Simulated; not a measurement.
The system is SrFe2As2, space group Fmmm.

It takes space group Fmmm (No. 69, orthorhombic). The conventional cell has a = 5.518 Å, b = 5.578 Å, c = 12.296 Å, α = 90.00°, β = 90.00°, γ = 90.00°. Nearest to Sr lie 8 As at 3.24 to 3.27 Å. Fe has 4 As at 2.39 Å nearest. Nearest to As lie 4 Fe at 2.39 Å and 4 Sr at 3.24 to 3.27 Å. Farther neighbours are not listed.

```
Sr Fe As
1.0
     0.00000    2.78915    6.14825
     5.51750    0.00000   12.29650
     5.51750    2.78915    6.14825
Sr Fe As
2 4 4
Direct
  0.00000 0.00000 0.00000
  0.00000 0.50000 0.00000
  0.75000 0.00000 0.75000
  0.75000 0.50000 0.75000
  0.25000 0.00000 0.25000
  0.25000 0.50000 0.25000
  0.36120 0.86120 0.63880
  0.36120 0.36120 0.63880
  0.63880 0.13880 0.36120
  0.63880 0.63880 0.36120
```

Level of theory: PBE; plane-wave spin-polarised DFT, collinear, default PAW files, self-consistent single point. Run with cutoff 420 eV, 10×5×10 k-mesh, Fermi-Dirac occupations, smearing width 0.15 eV, search for lower states off, initial order antiferro q=(0,1/2,1/2) +-+-, supercell matrix ([1, 0, 0], [0, 2, 0], [0, 1, 1]), start orbitals atoms, PAW set soft 2, starting moments 0 0 2.8 -2.8 2.8 -2.8 0 0 0 0 μB. Functional: PBE. The cell is a database entry; whether it is the phase that this substance takes at low temperature was not checked, so the results belong to this structure alone. The program's own search for lower states was off in the run that this rests on.

**Question.** What does the calculation give for the site moment?

Opposed moments of equal size cancel, so the cell has no net moment. Symmetry leaves 3 kinds of site among the 10 atoms, and equivalent atoms carry values of equal size. Of the site moment by atom, the largest in size is 1.95 μB, on Fe3.

Site moment by atom:

```
atom  site moment (μB)
 Sr1              0.00
 Sr2              0.00
 Fe3              1.95
 Fe4             -1.95
 Fe5              1.95
 Fe6             -1.95
 As7              0.00
 As8              0.00
 As9              0.00
As10              0.00
```

The run (SCF, PBE, spin-polarised, SrFe2As2, 10 atoms, k-mesh 10×5×10, cutoff 420 eV) took 51 s on 4 threads of Arm Neoverse V2, shared host.

[Logs and program files are shortened in this print: banners, set-up blocks, solver, clock and traceback lines can be left out without a mark of their own.]

[Logs are printed without paths, hosts, clocks, repeated set-up lines and the standing remarks that a program may print on its own settings, such as how far it seeks lower states.]

[Hosts, paths, dates, database ids (printed as entryN), source tags and the programs' standing remarks are cut or masked in the printed files.]

[Where a cell is said to come from a database of computed structures, the database is the Materials Project.]
